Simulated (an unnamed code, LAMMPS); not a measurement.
# Molecular dynamics of a frame of liquid Li(F,Br) from 1000 K, run at 400 K (116 atoms)

Aim: follow a frame of liquid Li(F,Br) from 1000 K, run at 400 K (116 atoms) for a short time with forces from DFT, then look at structure and electrons in the last frame.

Method: Kohn-Sham DFT, PBE, PAW (set soft_2), plane waves, in the unnamed code.

**1. Set-up**

The cell holds 116 atoms: 58 Li, 22 F and 36 Br. Cell: a = 13.992 Å, b = 13.992 Å, c = 13.992 Å, α = 90.0°, β = 90.0°, γ = 90.0°. 116 atoms (58 Li, 22 F, 36 Br) placed at random at 2.32 g/cm³, melted at 1600 K for 10 ps at fixed volume with the Lennard-Jones and Coulomb ion parameters for SPC/E (Joung and Cheatham, J. Phys. Chem. B 112, 9020 (2008)), full charges. Snapshot at the end of a hold of 15 ps at 1000 K and zero pressure.

Before any run, some limits are plain. The starting topology of bonds comes from the classical model. The cell was made at 1000 K but the dynamics is set to 400 K: the trajectory isn't one at 1000 K. The ion parameters were fitted for water, not for melts, so the density of this cell may lie well off the real melt's. The Brillouin zone is sampled at Γ only, in a cell whose shortest periodic width is 14 Å.

**2. The classical run that made the cell**

A classical potential makes the cell.

This step: classical MD, Lennard-Jones and Coulomb ion parameters for SPC/E (Joung and Cheatham, J. Phys. Chem. B 112, 9020 (2008)), full charges (LAMMPS 22 Jul 2025 - Update 4).

in.lmp

```
# melt-quench of Li58F22Br36
units metal
atom_style charge
boundary p p p
region box block 0 13.8296 0 13.8296 0 13.8296
create_box 3 box
mass 1 6.9400   # Li
mass 2 18.9984   # F
mass 3 79.9040   # Br
create_atoms 1 random 58 488589 NULL overlap 2.04 maxtry 2000
create_atoms 2 random 22 488596 NULL overlap 2.04 maxtry 2000
create_atoms 3 random 36 488603 NULL overlap 2.04 maxtry 2000
pair_style lj/cut/coul/long 9.0
pair_modify mix arithmetic tail yes
pair_coeff 1 1 0.014602 1.4094   # Li
pair_coeff 2 2 0.000321 4.0215   # F
pair_coeff 3 3 0.001169 4.9017   # Br
set type 1 charge 1
set type 2 charge -1
set type 3 charge -1
kspace_style pppm 1.0e-4
neigh_modify delay 0 every 1 check yes
thermo_style custom step time temp pe press density
thermo_modify norm yes
timestep 0.002
thermo 100
min_style cg
minimize 1e-4 1e-4 200 2000
reset_timestep 0
velocity all create 1600 488590 mom yes dist gaussian
fix lim all nve/limit 0.05
fix lan all langevin 1600 1600 0.2 488591 zero yes
thermo 500
run 1000 post no
# [... 10 lines left out ...]
compute msd all msd com yes
thermo 1875
fix md all npt temp 1000 1000 0.2 iso 0 0 2
run 7500 post no
print "== T1000: mean square displacement over the hold $(c_msd[4]:%.2f) A^2"
unfix md
uncompute msd
write_dump all custom T1000.dump id type xs ys zs modify sort id
```

Started as:

```
$ lmp -in in.lmp -log none -nocite
```

Numbers of over 12 decimals in the logs are rounded to 6 here.

The program printed:

```text
LAMMPS (22 Jul 2025 - Update 4)
Created orthogonal box = (0 0 0) to (13.8296 13.8296 13.8296)
Created 58 atoms
Created 22 atoms
Created 36 atoms
PPPM initialization ...
  G vector (1/distance) = 0.31405072
  grid = 10 10 10
  estimated relative force accuracy = 6.6602392e-05
   Step          Time           Temp          PotEng         Press         Density
         0   0              0              6.612251       2462693.5      2.3209888
       100   0.2            0             -4.5365846      1441.2489      2.3209888
       119   0.238          0             -4.5523685     -5373.5799      2.3209888
Loop on 1 MPI rank(s) for 119 steps with 116 atoms
Minimization stats:
  Stopping criterion = energy tolerance
  Energy initial, next-to-last, final =
      6.61225096111509  -4.55199738091359  -4.55236845103057
  Force two-norm initial, final = 2145.4767 0.831654
  Iterations, force evaluations = 119 162
   Step          Time           Temp          PotEng         Press         Density
         0   0              1600          -4.5523685      4230.8746      2.3209888
       500   1              1100.8136     -4.4443741      6381.3166      2.3209888
      1000   2              985.84844     -4.4498821      13273.108      2.3209888
Loop on 1 MPI rank(s) for 1000 steps with 116 atoms
   Step          Time           Temp          PotEng         Press         Density
      1000   2              985.84844     -4.4498821      13273.108      2.3209888
      1666   3.332          1689.4789     -4.3445569      17648.572      2.3209888
      2499   4.998          1466.778      -4.3518417      15730.09       2.3209888
      3332   6.664          1610.5395     -4.3228422      22503.139      2.3209888
      4165   8.33           1595.0468     -4.3448086      20567.107      2.3209888
      4998   9.996          1787.8224     -4.3228033      13398.453      2.3209888
[... 2 lines left out ...]
Loop on 1 MPI rank(s) for 5000 steps with 116 atoms
   Step          Time           Temp          PotEng         Press         Density
[... 5 lines left out ...]
Loop on 1 MPI rank(s) for 2500 steps with 116 atoms
   Step          Time           Temp          PotEng         Press         Density
[... 2 lines left out ...]
     11250   22.5           1010.754      -4.4141702      552.70259      2.0759116
     13125   26.25          992.01542     -4.4063577      5552.0938      2.126539
     15000   30             987.66532     -4.4319122     -2798.5609      2.1148964
     16000   32             852.06655     -4.4323891     -3830.0979      2.2411848
Loop on 1 MPI rank(s) for 7500 steps with 116 atoms
== T1000: mean square displacement over the hold 17.24 A^2
```

**3. Single point at the start**

A single point comes first, to see the forces before anything moves.

input.yaml

```yaml
crystal:
  lattice:
    - [13.99184, 0.0, 0.0]
    - [0.0, 13.99184, 0.0]
    - [0.0, 0.0, 13.99184]
  atoms:
    - { symbol: Li, position: [0.0875, 0.92633, 0.55389] }
    - { symbol: Li, position: [0.7153, 0.48231, 0.22208] }
    - { symbol: Li, position: [0.88337, 0.92336, 0.01915] }
    - { symbol: Li, position: [0.90202, 0.69949, 0.55361] }
    - { symbol: Li, position: [0.65211, 0.72864, 0.17002] }
    - { symbol: Li, position: [0.4347, 0.70266, 0.11732] }
    - { symbol: Li, position: [0.67639, 0.7125, 0.47523] }
    - { symbol: Li, position: [0.8765, 0.35156, 0.00359] }
    - { symbol: Li, position: [0.3476, 0.32977, 0.89051] }
    - { symbol: Li, position: [0.48045, 0.36337, 0.59909] }
    - { symbol: Li, position: [0.13503, 0.05343, 0.81753] }
    - { symbol: Li, position: [0.48864, 0.8994, 0.29036] }
    - { symbol: Li, position: [0.96226, 0.08378, 0.66294] }
    - { symbol: Li, position: [0.24384, 0.23299, 0.66552] }
    - { symbol: Li, position: [0.94402, 0.2963, 0.81179] }
    - { symbol: Li, position: [0.7261, 0.22098, 0.22366] }
    - { symbol: Li, position: [0.2414, 0.63206, 0.19003] }
    - { symbol: Li, position: [0.42851, 0.86621, 0.71208] }
    - { symbol: Li, position: [0.15813, 0.27118, 0.86278] }
    - { symbol: Li, position: [0.48468, 0.22156, 0.01301] }
    - { symbol: Li, position: [0.14684, 0.73109, 0.41915] }
    - { symbol: Li, position: [0.70417, 0.32372, 0.82165] }
    - { symbol: Li, position: [0.23277, 0.70996, 0.74059] }
    - { symbol: Li, position: [0.65254, 0.31955, 0.41129] }
    - { symbol: Li, position: [0.41992, 0.6103, 0.55173] }
    - { symbol: Li, position: [0.28729, 0.3973, 0.4844] }
    - { symbol: Li, position: [0.31318, 0.30517, 0.12524] }
    - { symbol: Li, position: [0.39681, 0.12702, 0.55664] }
    - { symbol: Li, position: [0.20623, 0.81017, 0.98341] }
    - { symbol: Li, position: [0.12738, 0.03666, 0.3313] }
    - { symbol: Li, position: [0.28541, 0.4605, 0.7005] }
    - { symbol: Li, position: [0.61655, 0.19288, 0.62418] }
    - { symbol: Li, position: [0.07982, 0.29746, 0.39036] }
    - { symbol: Li, position: [0.84083, 0.95203, 0.41639] }
    - { symbol: Li, position: [0.03893, 0.55659, 0.56646] }
    - { symbol: Li, position: [0.31286, 0.89513, 0.45128] }
    - { symbol: Li, position: [0.8002, 0.14648, 0.49921] }
    - { symbol: Li, position: [0.81064, 0.12891, 0.9292] }
    - { symbol: Li, position: [0.4093, 0.95967, 0.00602] }
    - { symbol: Li, position: [0.13232, 0.04925, 0.05213] }
    - { symbol: Li, position: [0.95592, 0.86657, 0.80037] }
    - { symbol: Li, position: [0.79476, 0.49122, 0.53194] }
    - { symbol: Li, position: [0.89884, 0.38297, 0.27139] }
    - { symbol: Li, position: [0.63988, 0.03305, 0.45857] }
    - { symbol: Li, position: [0.79743, 0.59622, 0.7437] }
    - { symbol: Li, position: [0.93402, 0.74446, 0.30718] }
    - { symbol: Li, position: [0.05639, 0.50936, 0.35555] }
    - { symbol: Li, position: [0.90959, 0.13735, 0.16401] }
    - { symbol: Li, position: [0.07789, 0.60148, 0.80734] }
    - { symbol: Li, position: [0.10617, 0.89934, 0.17282] }
    - { symbol: Li, position: [0.3771, 0.13119, 0.23423] }
    - { symbol: Li, position: [0.23155, 0.59647, 0.96009] }
    - { symbol: Li, position: [0.71953, 0.95323, 0.66628] }
    - { symbol: Li, position: [0.5477, 0.36209, 0.19724] }
    - { symbol: Li, position: [0.06779, 0.29069, 0.1656] }
    - { symbol: Li, position: [0.52248, 0.48688, 0.94551] }
    - { symbol: Li, position: [0.70178, 0.0076, 0.11245] }
    - { symbol: Li, position: [0.92052, 0.64229, 0.02427] }
    - { symbol: F, position: [0.24532, 0.3396, 0.76685] }
    - { symbol: F, position: [0.83816, 0.06038, 0.06286] }
    - { symbol: F, position: [0.98555, 0.62526, 0.4442] }
    - { symbol: F, position: [0.01459, 0.95568, 0.69454] }
    - { symbol: F, position: [0.42854, 0.36476, 0.01763] }
    - { symbol: F, position: [0.27933, 0.71603, 0.06788] }
    - { symbol: F, position: [0.64469, 0.1835, 0.4739] }
    - { symbol: F, position: [0.06285, 0.19293, 0.76499] }
    - { symbol: F, position: [0.36741, 0.25721, 0.59021] }
    - { symbol: F, position: [0.68444, 0.3432, 0.26465] }
    - { symbol: F, position: [0.19115, 0.58519, 0.71395] }
    - { symbol: F, position: [0.0512, 0.04291, 0.16761] }
    - { symbol: F, position: [0.37979, 0.47454, 0.58543] }
    - { symbol: F, position: [0.45919, 0.23253, 0.17073] }
    - { symbol: F, position: [0.16747, 0.87249, 0.412] }
    - { symbol: F, position: [0.76565, 0.01655, 0.53749] }
    - { symbol: F, position: [0.03508, 0.37982, 0.29035] }
    - { symbol: F, position: [0.16779, 0.6973, 0.88362] }
    - { symbol: F, position: [0.839, 0.27394, 0.90113] }
    - { symbol: F, position: [0.88066, 0.5744, 0.62133] }
    [... 32 atom lines left out ...]
    - { symbol: Br, position: [0.08823, 0.73019, 0.20588] }
    - { symbol: Br, position: [0.0081, 0.07842, 0.47977] }
    - { symbol: Br, position: [0.52605, 0.27625, 0.77759] }
    - { symbol: Br, position: [0.41712, 0.03336, 0.38251] }
    - { symbol: Br, position: [0.64915, 0.1878, 0.0489] }
    - { symbol: Br, position: [0.83477, 0.78923, 0.13918] }
kpoints:
  mp_grid: { grid: [1, 1, 1] }
hamiltonian:
  xc: pbe
scf:
  occupations: { method: fixed }
output:
  forces: true
```

Started as:

```
$ dft run input.yaml --threads 4 --pin off --max-ram 8192MiB --backend cpu --events-out ev --progress --plain --runs-dir out
```

The program printed:

```text
Engine: dft, x86_64-unknown-linux-gnu
Pseudopotentials: kind: paw
Pseudopotential: Li, paw, valence charge 3, recommended cutoff 420 eV (normal), Li.paw
Pseudopotential: F, paw, valence charge 7, recommended cutoff 420 eV (normal), F.paw
Pseudopotential: Br, paw, valence charge 7, recommended cutoff 420 eV (normal), Br.paw
Functional definition: PBE
  parameter kappa = 0.804
  parameter beta = 0.066725
  exchange = pbe_x(kappa = kappa, mu = beta*pi^2/3)
  correlation = pbe_c(beta = beta)
Crystal: 116 atoms, lattice volume = 2739.205 Å³
Basis set: ecut = 420 eV, 53643 PW (Γ), exchange–correlation on 192×192×192 points (8 copies of the dense FFT grid, shifted against one another)
Bands: 406, of which v1, the nominal top of the filled ones, is band 290 counted from 1 (289 counted from 0)
Symmetry: 1 space group operations
Space group: P1 (ITA 1), of the structure as read, at distance tolerance 1.4e-4 Å
k-points: 1
Non-local potential: Li, projectors of the file, l = 0: 3, l = 1: 2, l = 2: 1
Non-local potential: F, projectors of the file, l = 0: 2, l = 1: 2, l = 2: 1
Non-local potential: Br, projectors of the file, l = 0: 2, l = 1: 2, l = 2: 2
PAW form: soft (Blöchl's): semilocal exchange-correlation on the pseudo side does not see the compensation charge
PAW one-centre angular grid: Li, 110 points (default); XC on 64 Gauss nodes
PAW one-centre angular grid: F, 110 points (default); XC on 64 Gauss nodes
PAW one-centre angular grid: Br, 110 points (default); XC on 64 Gauss nodes
Initial density: superposition of atomic densities (neutral atoms: chi_scale 0, normalization atom), corrected by the library's trained network
Initial wavefunctions: pseudopotential atomic-orbital guess
Functional: x = pbe(κ = 0.804, μ = 0.219515), c = pbe(β = 0.066725)
SCF iter   1: F=—  HF=-130008.284027 eV  |F-HF|=—  |Δ(HF+E_count)|=         —  Δρ=1.04e-3  dr2=6.16e-2  ethr=1.77e-3  ⟨swp⟩=5.0  Hψ=1255  notcnv=0  defer=112
preconditioner: auto → Resta (q_TF=auto, 2.106 Å⁻¹)  ε∞=2.8  [insulator: Δε(μ)=3.092 eV  Ē_g=10.896 eV  n_scr=460 (ndim 8)  ℏωp=14.5 eV  f_vac=0.134  ε∞_Penn≈2.8]
SCF iter   2: F=—  HF=-130008.282799 eV  |F-HF|=—  |Δ(HF+E_count)|=   1.23e-3  Δρ=5.94e-4  dr2=1.56e-2  ethr=1.06e-5  ⟨swp⟩=4.0  Hψ=862  notcnv=0  defer=114
SCF iter   3: F=—  HF=-130008.281592 eV  |F-HF|=—  |Δ(HF+E_count)|=   1.21e-3  Δρ=3.85e-4  dr2=4.91e-3  ethr=2.69e-6  ⟨swp⟩=2.0  Hψ=524  notcnv=0  defer=87
automatic band count: iteration 3 solves 379 bands in place of 406: the levels show a gap, and the empty bands left out lie too high to hold charge; the band table lists the bands solved (type scf.n_extra_bands for more)
SCF iter   4: F=—  HF=-130008.281233 eV  |F-HF|=—  |Δ(HF+E_count)|=   3.58e-4  Δρ=1.05e-4  dr2=5.82e-4  ethr=8.46e-7  ⟨swp⟩=2.0  Hψ=524  notcnv=0  defer=87
SCF iter   5: F=—  HF=-130008.281372 eV  |F-HF|=—  |Δ(HF+E_count)|=   1.38e-4  Δρ=4.65e-5  dr2=6.37e-5  ethr=1.00e-7  ⟨swp⟩=2.0  Hψ=512  notcnv=0  defer=87
SCF iter   6: F=—  HF=-130008.282953 eV  |F-HF|=—  |Δ(HF+E_count)|=   1.58e-3  Δρ=3.11e-5  dr2=1.94e-5  ethr=1.10e-8  ⟨swp⟩=3.0  Hψ=661  notcnv=0  defer=86
SCF iter   7: F=—  HF=-130008.282955 eV  |F-HF|=—  |Δ(HF+E_count)|=   2.11e-6  Δρ=1.04e-5  dr2=2.79e-6  ethr=3.34e-9  ⟨swp⟩=2.0  Hψ=523  notcnv=0  defer=86
SCF iter   8: F=—  HF=-130008.282958 eV  |F-HF|=—  |Δ(HF+E_count)|=   2.26e-6  Δρ=2.34e-6  dr2=2.16e-7  ethr=4.80e-10  ⟨swp⟩=3.0  Hψ=528  notcnv=0  defer=87
SCF iter   9: F=—  HF=-130008.282958 eV  |F-HF|=—  |Δ(HF+E_count)|=   3.50e-7  Δρ=2.38e-6  dr2=1.01e-7  ethr=1.72e-11  ⟨swp⟩=4.0  Hψ=1076  notcnv=0
SCF iter  10: F=-130008.282958 eV  HF=-130008.282958 eV  |F-HF|=6.98e-9  |Δ(HF+E_count)|=   3.73e-9  Δρ=4.07e-7  dr2=5.21e-9  ethr=1.72e-11  ⟨swp⟩=4.0  Hψ=932  notcnv=0
SCF 1 converged in 10 iterations: F = -130008.282958 eV  dr2 = 5.21e-9
  greatest PAW one-centre occupation: 1.000 electrons in one spin orbital (limit 2), on the Li atom at site 57 (counted from 0), in its partial waves of l = 0
SCF converged after 10 iterations
Free energy (F): -130008.282958 eV
Harris-Foulkes:  -130008.282958 eV  (|F-HF|=6.98e-9)
Internal energy: -130008.282958 eV  (E = F + TS)
E sigma→0 (E₀):  -130008.282958 eV
Fermi energy:    0.261174 eV
--- Per-component energies (eV) ---
  E_band       = -7709.858228
  E_kinetic    = 10566.397001
  E_local      = -40334.806318  (includes V_loc(G=0)·N_el)
  E_nonlocal   = 2209.347295
  E_hartree    = 14621.005323
  E_xc         = -11912.034683
  E_vxc        = -6791.489082  (∫ρ·V_xc dr)
  E_paw        = -86501.068065  (= ΣΔE_a)
  E_vpaw       = -2601.361767  (= ΣTr[D̂ρ^β])
  E_aug_tail   = 0.045916  (compensation charges beyond the density's cutoff)
  E_ewald      = -18657.169427
  E_smearing   = -0.000000  (= −TS)
  E_closure    = -0.000000  (closes the sum)
  Σ components = -130008.282958   (vs F -130008.282958, Δ=0.00e0)
--- Forces (eV/Å), atoms counted from 1 ---
  atom   1  Li    -0.32160760    -0.28378714     0.24851729
  atom   2  Li     0.09663072    -0.18893672     0.29158155
  atom   3  Li    -0.09067705     0.49432698     0.27925390
  atom   4  Li     0.13037858    -0.00899571    -0.68827007
  atom   5  Li     0.30547295     0.17554213     0.03873379
  atom   6  Li    -0.59566474     0.32290325    -0.06032979
  atom   7  Li     0.30031888     0.21760016    -0.46421587
  atom   8  Li    -0.02315559    -0.05125924    -0.00319693
  atom   9  Li     0.46301130     0.58091537    -0.00918025
  atom  10  Li    -1.09552169     0.04973370    -0.04885607
  atom  11  Li    -0.43705339     0.20139393    -0.70582328
  atom  12  Li     0.10074239    -0.12365429    -0.18316590
  atom  13  Li     0.39386999    -0.27858115     0.34215503
  atom  14  Li     0.41619460     0.77653020     0.01450918
[...]
atom 115  Br     0.31653701    -0.31289209     0.00617354
  atom 116  Br    -0.19516081     0.06231874    -0.03686689
  max |Σ_I F_I| component: 1.18e-5 eV/Å
```

Elapsed: 13 s, on 4 threads of Intel Xeon 6975P-C (Granite Rapids), shared host; peak memory 3 GiB.

Numbers from this run:

```
free energy            : -130008.2830 eV
free energy per atom   : -1120.7611 eV/atom
SCF cycles             : 10
r.m.s. force component : 0.3584 eV/Å
longest force          : 1.268 eV/Å
Fermi energy           : 0.2612 eV
```

The r.m.s. force component of 0.36 eV/Å sets the starting point.

Length of the force by element:

| element | coordination | atoms | mean length of the force (eV/Å) | spread | least | most |
| --- | --- | --- | --- | --- | --- | --- |
| Br | all | 36 | 0.390 | 0.183 | 0.0686 | 0.862 |
| F | all | 22 | 0.628 | 0.286 | 0.224 | 1.27 |
| Li | all | 58 | 0.636 | 0.266 | 0.0563 | 1.18 |

(Continued in part 2 of 3.)

[Logs are printed without paths, hosts, clocks, repeated set-up lines and the standing remarks that a program may print on its own settings, such as how far it seeks lower states.]

[Hosts, paths, dates, database ids (printed as entryN), source tags and the programs' standing remarks are cut or masked in the printed files.]
